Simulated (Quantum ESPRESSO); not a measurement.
# MnAs: where do free moments turn?

Aim: see whether a non-collinear arrangement of the moments of MnAs lies under the collinear ones.

Main program and level: Quantum ESPRESSO 7.5; LDA; plane waves with GBRV 1.5 LDA potentials, no spin-orbit coupling.

The database entry behind the starting cell differs from later determinations by our own check (0.1 to 0.3 % short, probably kX units), so it need not match the best structure at ambient conditions.

### Step 1. The starting structure

The structure is hexagonal, space group P6_3/mmc (No. 194). The conventional cell has a = 3.710 Å, b = 3.710 Å, c = 5.691 Å, α = 90.00°, β = 90.00°, γ = 120.00°. Nearest to Mn lie 6 As at 2.57 Å and 2 Mn at 2.85 Å. Nearest to As lie 6 Mn at 2.57 Å. Farther neighbours are not listed.

The cell comes from the Crystallography Open Database.

### Step 2. Start 1: collinear parallel

File pw.in:

```
&CONTROL
  calculation = 'scf'
  prefix = 'pwscf'
  outdir = './tmp'
  pseudo_dir = './pseudo'
  disk_io = 'nowf'
/
&SYSTEM
  ibrav = 0
  celldm(1) = 8
  nat = 4
  ntyp = 2
  ecutwfc = 34
  ecutrho = 238
  nbnd = 56
  occupations = 'smearing'
  smearing = 'fd'
  degauss = 0.00734986
  noncolin = .true.
  starting_magnetization(1) = 0.2333
  angle1(1) = 0
  angle2(1) = 0
  starting_magnetization(2) = 0
/
&ELECTRONS
  conv_thr = 4d-08
  electron_maxstep = 150
  mixing_beta = 0.3
/
ATOMIC_SPECIES
Mn     54.9380 mn_lda_v1.5.uspp.F.UPF
As     74.9216 as_lda_v1.uspp.F.UPF
CELL_PARAMETERS alat
   0.8763604902952    0.0000000000000    0.0000000000000
  -0.4381802451476    0.7589504474591    0.0000000000000
   0.0000000000000    0.0000000000000    1.3443039219057
ATOMIC_POSITIONS crystal
Mn      0.0000000000    0.0000000000    0.0000000000
Mn      0.0000000000    0.0000000000    0.5000000000
As      0.3333333333    0.6666666667    0.2500000000
As      0.6666666667    0.3333333333    0.7500000000
K_POINTS automatic
5 5 3 0 0 0
```

Started as:

```bash
> OMP_NUM_THREADS=1 mpirun -n 4 pw.x -nk 4 -in pw.in > pw.out
```

The program printed:

```text
Program PWSCF v.7.5 starts

     Message from routine setup:
     using ibrav=0 with symmetry is DISCOURAGED, use correct ibrav instead

     K-points division:     npool     =       4
     Subspace diagonalization in iterative solution of the eigenvalue problem:

     bravais-lattice index     =            0
     lattice parameter (alat)  =       8.0000  a.u.
     unit-cell volume          =     457.7872 (a.u.)^3
     number of atoms/cell      =            4
     number of atomic types    =            2
     number of electrons       =        40.00
     number of Kohn-Sham states=           56
     kinetic-energy cutoff     =      34.0000  Ry
     charge density cutoff     =     238.0000  Ry
     scf convergence threshold =      4.0E-08
     mixing beta               =       0.3000
     number of iterations used =            8  plain     mixing
     Exchange-correlation= SLA  PZ   NOGX NOGC
                           (   1   1   0   0   0   0   0)
     Noncollinear calculation without spin-orbit

     celldm(1)=   8.000000  celldm(2)=   0.000000  celldm(3)=   0.000000
     celldm(4)=   0.000000  celldm(5)=   0.000000  celldm(6)=   0.000000

     crystal axes: (cart. coord. in units of alat)
               a(1) = (   0.876360   0.000000   0.000000 )
               a(2) = (  -0.438180   0.758950   0.000000 )
               a(3) = (   0.000000   0.000000   1.344304 )

     reciprocal axes: (cart. coord. in units 2 pi/alat)
               b(1) = (  1.141083  0.658805 -0.000000 )
               b(2) = (  0.000000  1.317609  0.000000 )
               b(3) = (  0.000000 -0.000000  0.743879 )

     PseudoPot. # 1 for Mn read from file:
     mn_lda_v1.5.uspp.F.UPF
     Pseudo is Ultrasoft + core correction, Zval = 15.0

     PseudoPot. # 2 for As read from file:
     as_lda_v1.uspp.F.UPF
     Pseudo is Ultrasoft + core correction, Zval =  5.0

     atomic species   valence    mass     pseudopotential
     Mn               15.00    54.93800     Mn( 1.00)
     As                5.00    74.92160     As( 1.00)

     24 Sym. Ops., with inversion, found (12 have fractional translation)

   Cartesian axes

     site n.     atom                  positions (alat units)
         1        Mn     tau(   1) = (   0.0000000   0.0000000   0.0000000  )
         2        Mn     tau(   2) = (   0.0000000   0.0000000   0.6721520  )
         3        As     tau(   3) = (  -0.0000000   0.5059670   0.3360760  )
         4        As     tau(   4) = (   0.4381802   0.2529835   1.0082279  )

     number of k points=    10  Fermi-Dirac smearing, width (Ry)=  0.0073
                       cart. coord. in units 2pi/alat
        k(    1) = (   0.0000000   0.0000000   0.0000000), wk =   0.0133333
        k(    2) = (   0.0000000   0.0000000   0.2479598), wk =   0.0266667
        k(    3) = (   0.0000000   0.2635218   0.0000000), wk =   0.0800000
        k(    4) = (   0.0000000   0.2635218   0.2479598), wk =   0.1600000
        k(    5) = (   0.0000000   0.5270436   0.0000000), wk =   0.0800000
        [... 5 further k-points ...]

     Dense  grid:    28445 G-vectors     FFT dimensions: (  36,  36,  54)

     Smooth grid:    12201 G-vectors     FFT dimensions: (  25,  25,  40)

     Check: negative core charge=   -0.000015
     Generating pointlists ...
     new r_m :   0.2506 (alat units)  2.0045 (a.u.) for type    1
     new r_m :   0.2506 (alat units)  2.0045 (a.u.) for type    2

     Initial potential from superposition of free atoms

     starting charge      38.9995, renormalised to      40.0000

 ==============================================================================
     atom number    1 relative position :    0.0000   0.0000   0.0000
     charge :    13.602240  (integrated on a sphere of radius 0.251)
     magnetization :          0.000000    0.000000    3.101642
     magnetization/charge:    0.000000    0.000000    0.228024
     polar coord.: r, theta, phi [deg] :     3.101642    0.000000  360.000000

 ==============================================================================

 ==============================================================================
     atom number    2 relative position :    0.0000   0.0000   0.6722
     charge :    13.602240  (integrated on a sphere of radius 0.251)
     magnetization :          0.000000    0.000000    3.101642
     magnetization/charge:    0.000000    0.000000    0.228024
     polar coord.: r, theta, phi [deg] :     3.101642    0.000000  360.000000

 ==============================================================================

 ==============================================================================
     atom number    3 relative position :   -0.0000   0.5060   0.3361
     charge :     3.012736  (integrated on a sphere of radius 0.251)
     magnetization :          0.000000    0.000000    0.052492
     magnetization/charge:    0.000000    0.000000    0.017423
     polar coord.: r, theta, phi [deg] :     0.052492    0.000000  360.000000

 ==============================================================================

 ==============================================================================
     atom number    4 relative position :    0.4382   0.2530   1.0082
     charge :     3.012736  (integrated on a sphere of radius 0.251)
     magnetization :          0.000000    0.000000    0.052492
     magnetization/charge:    0.000000    0.000000    0.017423
     polar coord.: r, theta, phi [deg] :     0.052492    0.000000  360.000000

 ==============================================================================
     Starting wfcs are   68 randomized atomic wfcs

     Self-consistent Calculation

     iteration #  1     ecut=    34.00 Ry     beta= 0.30
     Davidson diagonalization with overlap
     ethr =  1.00E-02,  avg # of iterations =  3.3

     total energy              =    -501.26611358 Ry
     estimated scf accuracy    <       2.56434829 Ry

     total magnetization       =    -0.00    -0.00     5.82 Bohr mag/cell
     absolute magnetization    =     6.05 Bohr mag/cell

     iteration #  2     ecut=    34.00 Ry     beta= 0.30
     Davidson diagonalization with overlap
     ethr =  6.41E-03,  avg # of iterations =  3.1

     total energy              =    -501.71466845 Ry
     estimated scf accuracy    <       2.07748756 Ry

     total magnetization       =    -0.00     0.00     4.69 Bohr mag/cell
     absolute magnetization    =     5.40 Bohr mag/cell

     [... further iterations left out ...]

     iteration # 11     ecut=    34.00 Ry     beta= 0.30
     Davidson diagonalization with overlap
     ethr =  1.02E-09,  avg # of iterations =  2.7

     total energy              =    -502.00367604 Ry
     estimated scf accuracy    <       0.00000005 Ry

     total magnetization       =     0.00    -0.00     6.04 Bohr mag/cell
     absolute magnetization    =     6.59 Bohr mag/cell

     iteration # 12     ecut=    34.00 Ry     beta= 0.30
     Davidson diagonalization with overlap
     ethr =  1.35E-10,  avg # of iterations =  4.8

 ==============================================================================
     atom number    1 relative position :    0.0000   0.0000   0.0000
     charge :    13.377072  (integrated on a sphere of radius 0.251)
     magnetization :          0.000000    0.000000    2.992203
     magnetization/charge:    0.000000    0.000000    0.223681
     polar coord.: r, theta, phi [deg] :     2.992203    0.000000  360.000000

 ==============================================================================

 ==============================================================================
     atom number    2 relative position :    0.0000   0.0000   0.6722
     charge :    13.377072  (integrated on a sphere of radius 0.251)
     magnetization :          0.000000   -0.000000    2.992203
     magnetization/charge:    0.000000   -0.000000    0.223681
     polar coord.: r, theta, phi [deg] :     2.992203    0.000000  360.000000

 ==============================================================================

 ==============================================================================
     atom number    3 relative position :   -0.0000   0.5060   0.3361
     charge :     2.998945  (integrated on a sphere of radius 0.251)
     magnetization :          0.000000   -0.000000   -0.094069
     magnetization/charge:    0.000000   -0.000000   -0.031367
     polar coord.: r, theta, phi [deg] :     0.094069  180.000000  360.000000

 ==============================================================================

 ==============================================================================
     atom number    4 relative position :    0.4382   0.2530   1.0082
     charge :     2.998945  (integrated on a sphere of radius 0.251)
     magnetization :          0.000000   -0.000000   -0.094069
     magnetization/charge:    0.000000   -0.000000   -0.031367
     polar coord.: r, theta, phi [deg] :     0.094069  180.000000  360.000000

 ==============================================================================

     End of self-consistent calculation

     [... lines left out ...]
     the Fermi energy is    10.7783 ev

!    total energy              =    -502.00367614 Ry
     estimated scf accuracy    <          2.5E-09 Ry
     smearing contrib. (-TS)   =      -0.00833678 Ry
     internal energy E=F+TS    =    -501.99533936 Ry

     The total energy is F=E-TS. E is the sum of the following terms:
     one-electron contribution =    -274.30866092 Ry
     hartree contribution      =     152.59306478 Ry
     xc contribution           =    -114.79438118 Ry
     ewald contribution        =    -265.48536204 Ry

     total magnetization       =     0.00     0.00     6.05 Bohr mag/cell
     absolute magnetization    =     6.59 Bohr mag/cell

     convergence has been achieved in  12 iterations

=------------------------------------------------------------------------------=
   JOB DONE.
=------------------------------------------------------------------------------=
```

Run time: 14 s. Hardware: 4 MPI ranks of Arm Neoverse V1, shared host; peak memory 0.41 GiB.

Spin moment in the atom's sphere by atom:

```
atom  x (μB)  y (μB)  z (μB)  size
 Mn1    0.00    0.00    2.99  2.99
 Mn2    0.00    0.00    2.99  2.99
 As3    0.00    0.00   -0.09  0.09
 As4    0.00    0.00   -0.09  0.09
```

This step gave:

| Property | Result |
| --- | --- |
| smearing term TS | 0.1134 eV |
| magnetization | 0, 0, 6.047 μB |
| absolute magnetization | 6.593 μB |
| final state | ferromagnetic |

### Step 3. Start 2: random 1

Edit pw.in of step 2 so:

```diff
@@ -11,3 +11,3 @@
   nat = 4
-  ntyp = 2
+  ntyp = 3
   ecutwfc = 34
@@ -20,5 +20,9 @@
   starting_magnetization(1) = 0.2333
-  angle1(1) = 0
-  angle2(1) = 0
-  starting_magnetization(2) = 0
+  angle1(1) = 43.607
+  angle2(1) = 175.009
+  starting_magnetization(2) = 0.2333
+  angle1(2) = 100.37
+  angle2(2) = 4.198
+  starting_magnetization(3) = 0
+  nosym = .true.
 /
@@ -30,3 +34,4 @@
 ATOMIC_SPECIES
-Mn     54.9380 mn_lda_v1.5.uspp.F.UPF
+Mn1    54.9380 mn_lda_v1.5.uspp.F.UPF
+Mn2    54.9380 mn_lda_v1.5.uspp.F.UPF
 As     74.9216 as_lda_v1.uspp.F.UPF
@@ -37,4 +42,4 @@
 ATOMIC_POSITIONS crystal
-Mn      0.0000000000    0.0000000000    0.0000000000
-Mn      0.0000000000    0.0000000000    0.5000000000
+Mn1     0.0000000000    0.0000000000    0.0000000000
+Mn2     0.0000000000    0.0000000000    0.5000000000
 As      0.3333333333    0.6666666667    0.2500000000
```

The program printed:

```text
     [... lines left out ...]
Program PWSCF v.7.5 starts
     [... lines left out ...]
     number of atoms/cell      =            4
     [... lines left out ...]
     number of electrons       =        40.00
     number of Kohn-Sham states=           56
     kinetic-energy cutoff     =      34.0000  Ry
     charge density cutoff     =     238.0000  Ry
     scf convergence threshold =      4.0E-08
     [... lines left out ...]
     Noncollinear calculation without spin-orbit
     [... lines left out ...]
     No symmetry found
     [... lines left out ...]
     number of k points=    75  Fermi-Dirac smearing, width (Ry)=  0.0073
     [... lines left out ...]
     iteration #103     ecut=    34.00 Ry     beta= 0.30
     [... lines left out ...]
     atom number    1 relative position :    0.0000   0.0000   0.0000
     [... lines left out ...]
     magnetization :         -2.466327   -0.016652    1.343217
     [... lines left out ...]
     atom number    2 relative position :    0.0000   0.0000   0.6722
     [... lines left out ...]
     magnetization :          2.471870    0.018967   -1.333011
     [... lines left out ...]
     atom number    3 relative position :   -0.0000   0.5060   0.3361
     [... lines left out ...]
     magnetization :         -0.000145   -0.000060   -0.000266
     [... lines left out ...]
     atom number    4 relative position :    0.4382   0.2530   1.0082
     [... lines left out ...]
     magnetization :         -0.000145   -0.000060   -0.000266
     [... lines left out ...]
     the Fermi energy is    10.7016 ev
!    total energy              =    -501.99944708 Ry
     estimated scf accuracy    <          3.7E-09 Ry
     smearing contrib. (-TS)   =      -0.00766716 Ry
     [... lines left out ...]
     total magnetization       =     0.01     0.00     0.01 Bohr mag/cell
     absolute magnetization    =     6.12 Bohr mag/cell
     convergence has been achieved in 103 iterations
```

The job ended after 14 min (4 MPI ranks; peak memory 0.59 GiB).

Spin moment in the atom's sphere by atom:

```
atom  x (μB)  y (μB)  z (μB)  size
 Mn1   -2.47   -0.02    1.34  2.81
 Mn2    2.47    0.02   -1.33  2.81
 As3    0.00    0.00    0.00  0.00
 As4    0.00    0.00    0.00  0.00
```

Read from the output:

```yaml
smearing_term_ts: 0.1043 eV
magnetization: 0.005, 0.002, 0.01 μB
absolute_magnetization: 6.119 μB
final_state: antiferromagnetic
```

[end of part 1 of 2]

[Logs and program files are shortened in this print: banners, set-up blocks, solver, clock and traceback lines can be left out without a mark of their own.]

[Logs are printed without paths, hosts, clocks, repeated set-up lines and the standing remarks that a program may print on its own settings, such as how far it seeks lower states.]

[Hosts, paths, dates, database ids (printed as entryN), source tags and the programs' standing remarks are cut or masked in the printed files.]

[Where a cell is said to come from a database of computed structures, the database is the Materials Project.]
